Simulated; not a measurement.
Planning a run of the program on MoSe2 (P6_3/mmc). The input:

```yaml
crystal:
  lattice:
    - [3.288, 0.0, 0.0]
    - [-1.644, 2.8474915276, 0.0]
    - [0.0, 0.0, 12.9]
  atoms:
    - { symbol: Mo, position: [0.3333333333, 0.6666666667, 0.25] }
    - { symbol: Mo, position: [0.6666666667, 0.3333333333, 0.75] }
    - { symbol: Se, position: [0.3333333333, 0.6666666667, 0.6203468504] }
    - { symbol: Se, position: [0.6666666667, 0.3333333333, 0.1203468504] }
    - { symbol: Se, position: [0.3333333333, 0.6666666667, 0.8796531496] }
    - { symbol: Se, position: [0.6666666667, 0.3333333333, 0.3796531496] }
kpoints:
  mp_grid: { grid: [6, 6, 2] }
hamiltonian:
  xc: pbe
  pseudopotentials: { kind: paw, paw: { folder: soft_1 } }
scf:
  occupations: { method: fixed }
gw:
  n_empty_bands: 503
  ecut_chi: 150.0
  qp_bands: [v2, c2]
  qp_kpoints: band_edges
  screening: { model: contour_deformation }
```

The database entry behind the starting cell has ideal inner coordinates that were not refined, so it need not match the best structure at ambient conditions.

```sh
dft run input.yaml --threads 4 --pin off --max-ram 138240MiB --backend cuda --events-out ev --progress --plain --runs-dir out --devices 1 --max-vram 26GiB
```

How long will it take on 1 × NVIDIA H100 80GB HBM3 (shared by 3 runs) with 4 threads of AMD EPYC 7R13 (Zen 3), shared host, and how much memory?

It took 37 s; on shared hardware allow 19 s to 75 s. Peak host memory was 2.1 GiB. The sizes that set the cost: 2395 plane waves a state, 14 irreducible k points, 549 bands summed, 523 plane waves in the screening and 10 SCF cycles.

The screening grows as filled bands × empty bands × pairs of k points, times the square of the screening basis for the matrix.

[Paths, hosts, dates, memory and timing lines, banners, echoed tables and standing remarks are left out of the program output.]

[Logs are printed without paths, hosts, clocks, repeated set-up lines and the standing remarks that a program may print on its own settings, such as how far it seeks lower states.]

[Runs of the session that timed out or met a known fault of the program may be left out.]

[Cells called generated may have been cut or substituted from an entry of the Crystallography Open Database or the Materials Project.]

[Hosts, paths, dates, database ids (printed as entryN), source tags and the programs' standing remarks are cut or masked in the printed files.]
